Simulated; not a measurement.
# CrTe2: which magnetic order is lowest

A self-consistent run ends on one state, which hangs on the start. Several orders of CrTe2 are therefore started and their energies compared.

Calculated with an electronic-structure code; PBEsol with U = 3.5 eV on Cr d; plane-wave spin-polarised DFT, collinear, default PAW files, self-consistent single point.

## 1. The structure

Symmetry: P-3m1, No. 164, trigonal system. Conventional cell: a = 3.863 Å, b = 3.863 Å, c = 6.200 Å, α = 90.00°, β = 90.00°, γ = 120.00°. Cr has 6 Te at 2.71 Å nearest. Nearest to Te lie 3 Cr at 2.71 Å. Farther neighbours and most contacts between anions are not listed.

## 2. Order 1, typed as ferro +

The first start has every moment pointing the same way.

input.yaml reads:

```yaml
crystal:
  lattice:
    - [3.8632595901, 0.0, 0.0]
    - [-1.9316297951, 3.3456809465, 0.0]
    - [0.0, 0.0, 6.1995532122]
  atoms:
    - { symbol: Cr, position: [0.0, 0.0, 0.5], spin: 3.0 }
    - { symbol: Te, position: [0.33333333, 0.66666667, 0.25212453] }
    - { symbol: Te, position: [0.66666667, 0.33333333, 0.74787547] }
magnetization:
  spin_polarized: true
kpoints:
  mp_grid: { grid: [10, 10, 6] }
hamiltonian:
  xc: pbesol
  hubbard:
    sites: [{ species: Cr, l: d, u_eff: 3.5 }]
    projectors: ortho-atomic
scf:
  occupations: { method: fermi_dirac, width: 0.1 }
checkpoint:
  write: ground.run
  compress: false
  write_wavefunctions: false
  write_every: 100000
output:
  write_density: true
  write_potential: true
  elf: true
  volumetric_format: npy
```

Launch:

```
dft run input.yaml --threads 4 --pin off --max-ram 8192MiB --backend cpu --events-out ev --progress --plain --runs-dir out
```

Numbers of over 12 decimals in the logs are rounded to 6 here.

Output:

```text
Engine: dft, x86_64-unknown-linux-gnu
Pseudopotentials: kind: paw
Pseudopotential: Cr, paw, valence charge 14, recommended cutoff 420 eV (normal), Cr.paw
Pseudopotential: Te, paw, valence charge 16, recommended cutoff 420 eV (normal), Te.paw
Functional definition: PBEsol
  exchange = pbesol_x
  correlation = pbesol_c
Crystal: 3 atoms, lattice volume = 80.131 Å³
Basis set: ecut = 420 eV, 1557 PW (Γ)
Bands: 30, of which v1, the nominal top of the filled ones, is band 23 counted from 1 (22 counted from 0)
Symmetry: 12 space group operations
Space group: P-3m1 (ITA 164), of the structure as read, at distance tolerance 4.3e-5 Å
Magnetic group: BNS 164.85 (UNI 1315), of the structure as read, at distance tolerance 4.3e-5 Å
k-points: 72 of 600
Non-local potential: Cr, projectors of the file, l = 0: 3, l = 1: 2, l = 2: 3, l = 3: 1
Non-local potential: Te, projectors of the file, l = 0: 2, l = 1: 2, l = 2: 2, l = 3: 2
PAW form: soft (Blöchl's): semilocal exchange-correlation on the pseudo side does not see the compensation charge
PAW frozen core: Cr, regenerated for the run's functional, and the local potential with it (the file was generated under x = pbe(κ = 0.804, μ = 0.219515), c = pbe(β = 0.066725))
PAW frozen core: Te, regenerated for the run's functional, and the local potential with it (the file was generated under x = pbe(κ = 0.804, μ = 0.219515), c = pbe(β = 0.066725))
PAW one-centre angular grid: Cr, 590 points (default); XC on 64 Gauss nodes
PAW one-centre angular grid: Te, 590 points (default); XC on 64 Gauss nodes
Initial density: superposition of atomic densities (chi_scale 0.1, normalization cell)
Starting moments: Σ|m| = 3 μB on 1 of 3 sites
Initial wavefunctions: pseudopotential atomic-orbital guess
Functional: x = pbesol(κ = 0.804, μ = 0.123457), c = pbesol(β = 0.046)
SCF iter   1: F=—  HF=-17150.840632 eV  |F-HF|=—  |Δ(HF+E_count)|=         —  Δρ=7.04e-2 (↑7.04e-2 ↓3.25e-2)  dr2=9.02e0  dr2_m=5.24e-1  M=2.315 μB ∫|m|=3.474 μB  β_m=0.30  ethr=3.10e-3  ⟨swp⟩=6.2  Hψ=18185  notcnv=0
preconditioner: auto → Kerker (q_TF=auto, 2.487 Å⁻¹)  [metal: Δε(μ)=0.020 eV  Ē_g=8.614 eV  σ=0.100 eV  W_gap=0.05  n_scr=22 (ndim 8)  ℏωp=17.6 eV  f_vac=0.011  D(μ)=2.31/eV (n_scr^D=22)]
spin=Collinear: Kerker preconditioning applied to the charge; magnetization (m = ρ↑ − ρ↓) channel mixes plain (no charge-response kernel on spin).
SCF iter   2: F=—  HF=-17150.122928 eV  |F-HF|=—  |Δ(HF+E_count)|=   7.18e-1  Δρ=2.09e-2 (↑2.09e-2 ↓1.84e-2)  dr2=4.18e-1  dr2_m=2.11e-1  M=2.877 μB ∫|m|=4.109 μB  β_m=1.00  ethr=3.10e-3  ⟨swp⟩=3.0  Hψ=10079  notcnv=0  defer=177
SCF iter   3: F=—  HF=-17150.322306 eV  |F-HF|=—  |Δ(HF+E_count)|=   1.99e-1  Δρ=7.71e-3 (↑7.71e-3 ↓7.15e-3)  dr2=2.35e-1  dr2_m=5.02e-3  M=2.821 μB ∫|m|=4.342 μB  β_m=1.00  ethr=9.10e-4  ⟨swp⟩=2.2  Hψ=6481  notcnv=0  defer=177
SCF iter   4: F=—  HF=-17150.383088 eV  |F-HF|=—  |Δ(HF+E_count)|=   6.08e-2  Δρ=4.62e-3 (↑4.62e-3 ↓2.92e-3)  dr2=3.99e-2  dr2_m=1.11e-3  M=2.794 μB ∫|m|=4.401 μB  β_m=0.30  ethr=5.10e-4  ⟨swp⟩=2.2  Hψ=8243  notcnv=0  defer=177
Mixer restart at iter 4: flushing history
spin-set hold released at iteration 4 (site moments contracting): the magnetisation degrees of freedom join the quasi-Newton model from the next iteration; the mixer history was flushed
SCF iter   5: F=—  HF=-17150.431735 eV  |F-HF|=—  |Δ(HF+E_count)|=   4.86e-2  Δρ=2.83e-3 (↑2.83e-3 ↓1.31e-3)  dr2=2.79e-2  dr2_m=2.10e-3  M=2.824 μB ∫|m|=4.444 μB  β_m=0.50  ethr=8.67e-5  ⟨swp⟩=2.0  Hψ=8103  notcnv=0  defer=177
SCF iter   6: F=—  HF=-17150.475753 eV  |F-HF|=—  |Δ(HF+E_count)|=   4.40e-2  Δρ=2.01e-3 (↑2.01e-3 ↓8.96e-4)  dr2=1.64e-2  dr2_m=1.02e-3  M=2.830 μB ∫|m|=4.455 μB  β_m=0.75  ethr=6.06e-5  ⟨swp⟩=1.1  Hψ=4527  notcnv=0  defer=177
SCF iter   7: F=—  HF=-17150.492118 eV  |F-HF|=—  |Δ(HF+E_count)|=   1.64e-2  Δρ=6.29e-4 (↑6.29e-4 ↓4.12e-4)  dr2=1.95e-3  dr2_m=1.97e-5  M=2.832 μB ∫|m|=4.459 μB  β_m=0.87  ethr=3.57e-5  ⟨swp⟩=1.6  Hψ=4925  notcnv=0  defer=177
SCF iter   8: F=—  HF=-17150.492066 eV  |F-HF|=—  |Δ(HF+E_count)|=   5.17e-5  Δρ=1.84e-4 (↑1.84e-4 ↓1.38e-4)  dr2=2.69e-4  dr2_m=3.35e-6  M=2.834 μB ∫|m|=4.456 μB  β_m=0.90  ethr=4.25e-6  ⟨swp⟩=2.0  Hψ=5059  notcnv=0  defer=177
SCF iter   9: F=—  HF=-17150.492088 eV  |F-HF|=—  |Δ(HF+E_count)|=   2.24e-5  Δρ=3.39e-4 (↑3.39e-4 ↓1.45e-4)  dr2=2.93e-4  dr2_m=8.36e-6  M=2.835 μB ∫|m|=4.457 μB  β_m=0.95  ethr=5.84e-7  ⟨swp⟩=2.4  Hψ=6356  notcnv=0  defer=177
[...]
SCF 1 converged in 13 iterations: F = -17150.492068 eV  dr2 = 1.07e-8
  greatest PAW one-centre occupation: 1.000 electrons in one spin orbital (limit 2), on the Cr atom at site 0 (counted from 0), in its partial waves of l = 0
Symmetry: 4 space group operations
k-points: 172 of 600
Initial density: read from a saved state, or passed on in memory by an earlier SCF of this step, an earlier step, the calling program or the single point that the run made first
Starting moments: Σ|m| = 3 μB on 1 of 3 sites; this step starts from the density that it was given
[...]
preconditioner: auto → Kerker (q_TF=auto, 2.487 Å⁻¹)  [metal: Δε(μ)=0.011 eV  Ē_g=8.668 eV  σ=0.100 eV  W_gap=0.03  n_scr=22 (ndim 8)  ℏωp=17.6 eV  f_vac=0.019  D(μ)=1.38/eV (n_scr^D=2)]
spin=Collinear: Kerker preconditioning applied to the charge; magnetization (m = ρ↑ − ρ↓) channel mixes plain (no charge-response kernel on spin).
[...]
SCF iter   5: F=—  HF=-17150.492067 eV  |F-HF|=—  |Δ(HF+E_count)|=   1.86e-5  Δρ=2.76e-5 (↑2.76e-5 ↓1.92e-5)  dr2=3.92e-7  dr2_m=2.80e-7  M=2.834 μB ∫|m|=4.454 μB  ethr=1.57e-7  ⟨swp⟩=1.0  Hψ=22016  notcnv=0
SCF iter   6: F=-17150.492068 eV  HF=-17150.492068 eV  |F-HF|=2.91e-10  |Δ(HF+E_count)|=   5.31e-7  Δρ=1.63e-6 (↑1.63e-6 ↓1.42e-6)  dr2=1.48e-9  dr2_m=1.14e-9  M=2.834 μB ∫|m|=4.455 μB  ethr=2.17e-10  ⟨swp⟩=1.1  Hψ=27178  notcnv=0
SCF iter   7: F=-17150.492068 eV  HF=-17150.492068 eV  |F-HF|=3.35e-10  |Δ(HF+E_count)|=  8.00e-11  Δρ=1.64e-6 (↑1.64e-6 ↓1.42e-6)  dr2=1.45e-9  dr2_m=1.15e-9  M=2.834 μB ∫|m|=4.455 μB  ethr=3.23e-12  ⟨swp⟩=1.1  Hψ=39755  notcnv=0
SCF 2 converged in 7 iterations: F = -17150.492068 eV  dr2 = 1.45e-9
SCF iter   1: F=—  HF=-17149.897407 eV  |F-HF|=—  |Δ(HF+E_count)|=         —  Δρ=1.85e-2 (↑1.85e-2 ↓4.71e-4)  dr2=2.78e-1  dr2_m=6.32e-2  M=2.778 μB ∫|m|=4.157 μB  ethr=2.17e-6  ⟨swp⟩=1.1  Hψ=70800  notcnv=0
preconditioner: auto → Kerker (q_TF=auto, 2.487 Å⁻¹)  [metal: Δε(μ)=0.001 eV  Ē_g=8.669 eV  σ=0.100 eV  W_gap=0.00  n_scr=22 (ndim 8)  ℏωp=17.6 eV  f_vac=0.019  D(μ)=1.40/eV (n_scr^D=2)]
spin=Collinear: Kerker preconditioning applied to the charge; magnetization (m = ρ↑ − ρ↓) channel mixes plain (no charge-response kernel on spin).
SCF iter   2: F=—  HF=-17150.499427 eV  |F-HF|=—  |Δ(HF+E_count)|=         —  Δρ=3.64e-3 (↑3.64e-3 ↓2.15e-3)  dr2=5.85e-2  dr2_m=2.32e-3  M=2.846 μB ∫|m|=4.425 μB  ethr=2.17e-6  ⟨swp⟩=1.1  Hψ=47966  notcnv=0
SCF iter   3: F=—  HF=-17150.492239 eV  |F-HF|=—  |Δ(HF+E_count)|=   7.19e-3  Δρ=1.39e-3 (↑1.39e-3 ↓2.50e-4)  dr2=3.24e-3  dr2_m=3.20e-4  M=2.838 μB ∫|m|=4.445 μB  ethr=2.17e-6  ⟨swp⟩=1.0  Hψ=30393  notcnv=0
SCF iter   4: F=—  HF=-17150.492086 eV  |F-HF|=—  |Δ(HF+E_count)|=   1.53e-4  Δρ=1.75e-4 (↑1.75e-4 ↓1.22e-4)  dr2=7.24e-5  dr2_m=1.46e-6  M=2.833 μB ∫|m|=4.451 μB  ethr=2.17e-6  ⟨swp⟩=1.0  Hψ=23089  notcnv=0
SCF iter   5: F=—  HF=-17150.492067 eV  |F-HF|=—  |Δ(HF+E_count)|=   1.85e-5  Δρ=2.67e-5 (↑2.67e-5 ↓1.91e-5)  dr2=3.79e-7  dr2_m=2.66e-7  M=2.834 μB ∫|m|=4.454 μB  ethr=1.57e-7  ⟨swp⟩=1.0  Hψ=22016  notcnv=0
SCF iter   6: F=-17150.492068 eV  HF=-17150.492068 eV  |F-HF|=5.68e-10  |Δ(HF+E_count)|=   5.05e-7  Δρ=1.58e-6 (↑1.58e-6 ↓1.40e-6)  dr2=1.27e-9  dr2_m=1.14e-9  M=2.834 μB ∫|m|=4.455 μB  ethr=2.17e-10  ⟨swp⟩=1.1  Hψ=27084  notcnv=0
SCF iter   7: F=-17150.492068 eV  HF=-17150.492068 eV  |F-HF|=5.89e-10  |Δ(HF+E_count)|=  8.00e-11  Δρ=1.59e-6 (↑1.59e-6 ↓1.40e-6)  dr2=1.25e-9  dr2_m=1.15e-9  M=2.834 μB ∫|m|=4.455 μB  ethr=2.76e-12  ⟨swp⟩=1.1  Hψ=39711  notcnv=0
SCF 3 converged in 7 iterations: F = -17150.492068 eV  dr2 = 1.25e-9
an SCF from another whole filling of 1 corrected shell (1 electron), with 8 of the crystal's symmetry operations given up (172 k-points in place of 72), reached no lower state that the run goes on to. This is no proof of a minimum. Whole fillings of corrected shells: 2 of 2 tried, 0 with no close
SCF converged after 13 iterations
Magnetization: 2.8337 μB (24.4168 up, 21.5832 down)
Absolute magnetization: 4.4598 μB (∫|ρ↑−ρ↓|, with the PAW one-centre terms)
Spin contamination: 0.5550 ħ² per cell (⟨S²⟩ above its minimum at these occupations)
Per-site moments (μB) at R_I (Å): [(3.342112, 1.117291), (-0.240350, 1.117291), (-0.240350, 1.117291)]
Free energy (F): -17150.492068 eV
Harris-Foulkes:  -17150.492068 eV  (|F-HF|=2.24e-9)
Internal energy: -17150.446970 eV  (E = F + TS)
E sigma→0 (E₀):  -17150.469519 eV
Entropy (-TS):   -0.045098 eV (-15.033 meV/atom)
Fermi energy:    9.467498 eV
--- Per-component energies (eV) ---
  E_band       = -755.289464
  E_kinetic    = 704.375355
  E_local      = -4518.464244  (includes V_loc(G=0)·N_el)
  E_nonlocal   = -529.672304
  E_hartree    = 2491.815050
  E_xc         = -383.970961
  E_vxc        = -384.049122  (∫ρ·V_xc dr)
  E_hubbard    = 1.771457  (on-site DFT+U / exact-exchange correction)
  E_vhub       = -5.148210  (the Hubbard potential's part of the band-sum identity)
  E_paw        = -10341.299808  (= ΣΔE_a)
  E_vpaw       = -1005.959852  (= ΣTr[D̂ρ^β])
  E_aug_tail   = -0.000050  (compensation charges beyond the density's cutoff)
  E_ewald      = -4575.911095
  E_core_change = 0.909630  (= ΣΔE_core)
  E_smearing   = -0.045098  (= −TS)
  E_closure    = 0.000000  (closes the sum)
  Σ components = -17150.492068   (vs F -17150.492068, Δ=0.00e0)
--- Band table (eV; the first three rows and the last of 144) ---
  k-point 0 ↑: bands = [... 19 lower, 7.2108, 7.2108, 7.4750, 10.6639, 10.6639, 11.0133, 11.9021, 11.9021, ... 3 higher]
  k-point 1 ↑: bands = [... 19 lower, 7.2100, 7.2100, 7.5034, 10.4482, 10.5865, 10.5865, 12.0081, 12.0081, ... 3 higher]
  k-point 2 ↑: bands = [... 19 lower, 7.2085, 7.2085, 7.6252, 9.3457, 10.4556, 10.4556, 12.2006, 12.2006, ... 3 higher]
  k-point 71 ↓: bands = [... 19 lower, 6.8284, 8.8781, 8.9015, 13.0888, 13.2917, 13.4710, 13.5891, 13.8914, ... 3 higher]
Occupation matrices written to <dir>
```

The job ended after 74 s (4 threads of AMD EPYC 9R14 (Zen 4), shared host; peak memory 2.1 GiB; 4.7 min of CPU time).

The column dr2 measures how far the density is from self-consistency, as an energy; F and HF (Harris–Foulkes) agree once it is small.

Site moment by atom:

```tsv
atom	site moment (μB)
Cr1	3.34
Te2	-0.24
Te3	-0.24
```

The run ends ferromagnetic, with moments up to 3.34 μB.

Spin density in the ac plane at fractional y = 0.000, with atoms of Cr within 0.2 Å of it.

Ten even steps from '0' (0.0 e/Å³) to '9' (4.7 e/Å³), each cell a mean:
```
00000000000000
00000000000000
00000000000000
00000000000000
00000000000000
00000000000000
00000000000000
00000000000000
21000000000001
63100000000024
96200000000137
74100000000025
32000000000012
10000000000000
00000000000000
00000000000000
00000000000000
00000000000000
00000000000000
00000000000000
00000000000000
00000000000000
```
Columns run along a (3.9 Å), rows up along c (6.2 Å). Atoms in or near the plane, at fractional coordinates: Cr at (0.00, 0.50).

Valence density in the ac plane at fractional y = 0.000, with atoms of Cr within 0.2 Å of it. It is the smooth field of the valence electrons, not physical close to the nuclei.

Ten steps, logarithmic in the rise over the least value, from '0' (0 e/Å³) to '9' (21 e/Å³), each cell a mean:
```
00000000000000
00000000000000
00000111110000
00001111111000
00011122211000
00111122211100
11111122211111
32211111111123
65321111111245
87521111111368
99631110111479
98631111111378
76421111111256
43211111111123
11111112111111
00111122211110
00011122211100
00001111111000
00000111110000
00000011000000
00000000000000
00000000000000
```
Columns run along a (3.9 Å), rows up along c (6.2 Å). Atoms in or near the plane, at fractional coordinates: Cr at (0.00, 0.50).

ELF in the ac plane at fractional y = 0.000, with atoms of Cr within 0.2 Å of it. It is the smooth field of the valence electrons, not physical close to the nuclei.

Values, 22 rows by 14 columns, each cell a mean:
```
0.01 0.02 0.04 0.07 0.12 0.18 0.21 0.23 0.21 0.16 0.11 0.06 0.03 0.02
0.03 0.03 0.07 0.15 0.27 0.38 0.44 0.46 0.43 0.35 0.23 0.13 0.06 0.03
0.05 0.07 0.14 0.28 0.45 0.57 0.61 0.62 0.61 0.54 0.40 0.23 0.11 0.06
0.09 0.12 0.22 0.39 0.55 0.62 0.62 0.61 0.62 0.61 0.51 0.34 0.17 0.11
0.13 0.16 0.29 0.46 0.59 0.61 0.58 0.57 0.59 0.61 0.56 0.41 0.23 0.15
0.15 0.19 0.31 0.49 0.61 0.60 0.56 0.55 0.57 0.62 0.59 0.44 0.26 0.17
0.14 0.15 0.25 0.44 0.59 0.62 0.57 0.56 0.58 0.62 0.56 0.38 0.20 0.15
0.29 0.22 0.17 0.28 0.48 0.58 0.58 0.57 0.58 0.57 0.43 0.23 0.17 0.24
0.65 0.52 0.27 0.18 0.31 0.45 0.49 0.49 0.49 0.42 0.26 0.18 0.34 0.56
0.87 0.78 0.49 0.21 0.19 0.29 0.33 0.33 0.32 0.26 0.17 0.27 0.60 0.81
0.94 0.88 0.63 0.27 0.16 0.21 0.23 0.24 0.23 0.19 0.16 0.37 0.74 0.90
0.91 0.83 0.56 0.24 0.17 0.25 0.28 0.29 0.28 0.22 0.16 0.32 0.68 0.86
0.72 0.60 0.32 0.18 0.27 0.41 0.45 0.45 0.44 0.37 0.23 0.19 0.42 0.64
0.38 0.29 0.18 0.24 0.44 0.56 0.57 0.56 0.57 0.53 0.38 0.20 0.20 0.32
0.16 0.15 0.22 0.40 0.57 0.61 0.58 0.56 0.59 0.61 0.53 0.34 0.18 0.15
0.15 0.18 0.30 0.49 0.61 0.61 0.56 0.55 0.57 0.62 0.59 0.43 0.25 0.17
0.14 0.18 0.30 0.48 0.60 0.60 0.57 0.56 0.58 0.61 0.58 0.43 0.25 0.16
0.10 0.13 0.24 0.41 0.56 0.62 0.61 0.60 0.61 0.61 0.53 0.36 0.19 0.12
0.06 0.08 0.16 0.32 0.49 0.60 0.63 0.63 0.62 0.57 0.44 0.27 0.13 0.07
0.03 0.04 0.09 0.19 0.33 0.45 0.51 0.53 0.50 0.42 0.29 0.16 0.07 0.04
0.02 0.02 0.04 0.09 0.15 0.22 0.26 0.27 0.25 0.20 0.13 0.07 0.03 0.02
0.01 0.02 0.03 0.05 0.08 0.11 0.14 0.14 0.13 0.10 0.07 0.04 0.02 0.01
```
Columns run along a (3.9 Å), rows up along c (6.2 Å). Atoms in or near the plane, at fractional coordinates: Cr at (0.00, 0.50).

## 3. Run 2 (antiferro q=(0,1/2,1/2) +−)

Wavevectors q are in fractions of the reciprocal vectors of the first cell as typed.

Opposed moments come next.

The shells start from the occupation matrices of the lowest run so far, in the hope that the orders share one orbital state.

The cell is doubled to 6 atoms to hold this order.

input.yaml reads:

```yaml
crystal:
  lattice:
    - [3.8632595901, 0.0, 0.0]
    - [-3.8632595902, 6.691361893, 0.0]
    - [-1.9316297951, 3.3456809465, 6.1995532122]
  atoms:
    - { symbol: Cr, position: [0.0, 0.75, 0.5], spin: 3.0 }
    - { symbol: Cr, position: [0.0, 0.25, 0.5], spin: -3.0 }
    - { symbol: Te, position: [0.33333333, 0.20727107, 0.25212453] }
    - { symbol: Te, position: [0.33333333, 0.70727107, 0.25212453] }
    - { symbol: Te, position: [0.66666667, 0.79272893, 0.74787547] }
    - { symbol: Te, position: [0.66666667, 0.29272893, 0.74787547] }
magnetization:
  spin_polarized: true
kpoints:
  mp_grid: { grid: [10, 5, 10] }
hamiltonian:
  xc: pbesol
  hubbard:
    occupation_matrices:
      a0_more:
        matrix:
          - [0.9766, 0.0, 0.0, 0.0, 0.0]
          - [0.0, 0.7798, 0.0, 0.0, 0.1302]
          - [0.0, 0.0, 0.7798, 0.1302, 0.0]
          - [0.0, 0.0, 0.1302, 0.8918, 0.0]
          - [0.0, 0.1302, 0.0, 0.0, 0.8918]
      a0_less:
        matrix:
          - [0.0533, 0.0, 0.0, 0.0, 0.0]
          - [0.0, 0.1794, 0.0, 0.0, -0.0885]
          - [0.0, 0.0, 0.1794, -0.0885, 0.0]
          - [0.0, 0.0, -0.0885, 0.1173, 0.0]
          - [0.0, -0.0885, 0.0, 0.0, 0.1173]
    sites:
      - { site: 0, l: d, u_eff: 3.5, starting_ns: [{ spin: up, occupation_matrix: a0_more }, { spin: down, occupation_matrix: a0_less }] }
      - { site: 1, l: d, u_eff: 3.5, starting_ns: [{ spin: up, occupation_matrix: a0_less }, { spin: down, occupation_matrix: a0_more }] }
    projectors: ortho-atomic
scf:
  occupations: { method: fermi_dirac, width: 0.1 }
  lower_state_search: "off"
checkpoint:
  write: ground.run
  compress: false
  write_wavefunctions: false
  write_every: 100000
```

Output:

```text
[...]
Crystal: 6 atoms, lattice volume = 160.261 Å³
Basis set: ecut = 420 eV, 3105 PW (Γ)
Bands: 59, of which v1, the nominal top of the filled ones, is band 46 counted from 1 (45 counted from 0)
Symmetry: 4 space group operations
[...]
k-points: 141 of 500
[...]
Starting moments: Σ|m| = 6 μB on 2 of 6 sites
Starting magnetic order: antiferromagnet; a translation exchanges its spin sublattices: spin-degenerate at every k-point
[...]
SCF iter   1: F=—  HF=-34302.021564 eV  |F-HF|=—  |Δ(HF+E_count)|=         —  Δρ=5.07e-2 (↑5.07e-2 ↓5.07e-2)  dr2=1.54e1  dr2_m=8.39e-1  M=0.000 μB ∫|m|=6.558 μB  β_m=1.00  ethr=3.10e-3  ⟨swp⟩=6.0  Hψ=31302  notcnv=0  defer=193
[...]
SCF iter  13: F=-34300.804218 eV  HF=-34300.804218 eV  |F-HF|=9.97e-10  |Δ(HF+E_count)|=   6.86e-8  Δρ=1.22e-6 (↑1.22e-6 ↓1.22e-6)  dr2=1.16e-8  dr2_m=1.12e-10  M=0.000 μB ∫|m|=8.099 μB  ethr=1.09e-10  ⟨swp⟩=2.7  Hψ=15721  notcnv=0
SCF 1 converged in 13 iterations: F = -34300.804218 eV  dr2 = 1.16e-8
[...]
SCF converged after 13 iterations
Magnetization: 0.0000 μB (46.0000 up, 46.0000 down)
Absolute magnetization: 8.1182 μB (∫|ρ↑−ρ↓|, with the PAW one-centre terms)
[...]
Per-site moments (μB) at R_I (Å): [(3.303373, 1.117291), (-3.303373, 1.117291), (0.056945, 1.117291), (-0.056945, 1.117291), (-0.056945, 1.117291), (0.056945, 1.117291)]
Free energy (F): -34300.804218 eV
[...]
Internal energy: -34300.706539 eV  (E = F + TS)
E sigma→0 (E₀):  -34300.755378 eV
Entropy (-TS):   -0.097679 eV (-16.280 meV/atom)
Fermi energy:    9.495179 eV
[...]
--- Specified on-site occupations, and those of the state reported ---
  electrons in the specified blocks: 9.9330 specified, 9.9132 found
  site 0 (l=d) ↑: largest change of an orbital's occupation 0.0327; electrons 4.3198 specified, 4.2974 found; spectral distance 0.0318
  site 1 (l=d) ↓: largest change of an orbital's occupation 0.0327; electrons 4.3198 specified, 4.2974 found; spectral distance 0.0318
[...]
Occupation matrices written to <dir>
```

The job ended after 13 s (4 threads; peak memory 2.1 GiB; 52 s of CPU time).

Site moment by atom:

```tsv
atom	site moment (μB)
Cr1	3.30
Cr2	-3.30
Te3	0.06
Te4	-0.06
Te5	-0.06
Te6	0.06
```

The run ends antiferromagnetic, with moments up to 3.30 μB, 30.0 meV an atom above the first run in free energy.

(Part 1 of 2 ends here.)

[Logs and program files are shortened in this print: banners, set-up blocks, solver, clock and traceback lines can be left out without a mark of their own.]

[Logs are printed without paths, hosts, clocks, repeated set-up lines and the standing remarks that a program may print on its own settings, such as how far it seeks lower states.]

[Hosts, paths, dates, database ids (printed as entryN), source tags and the programs' standing remarks are cut or masked in the printed files.]

[Where a cell is said to come from a database of computed structures, the database is the Materials Project.]
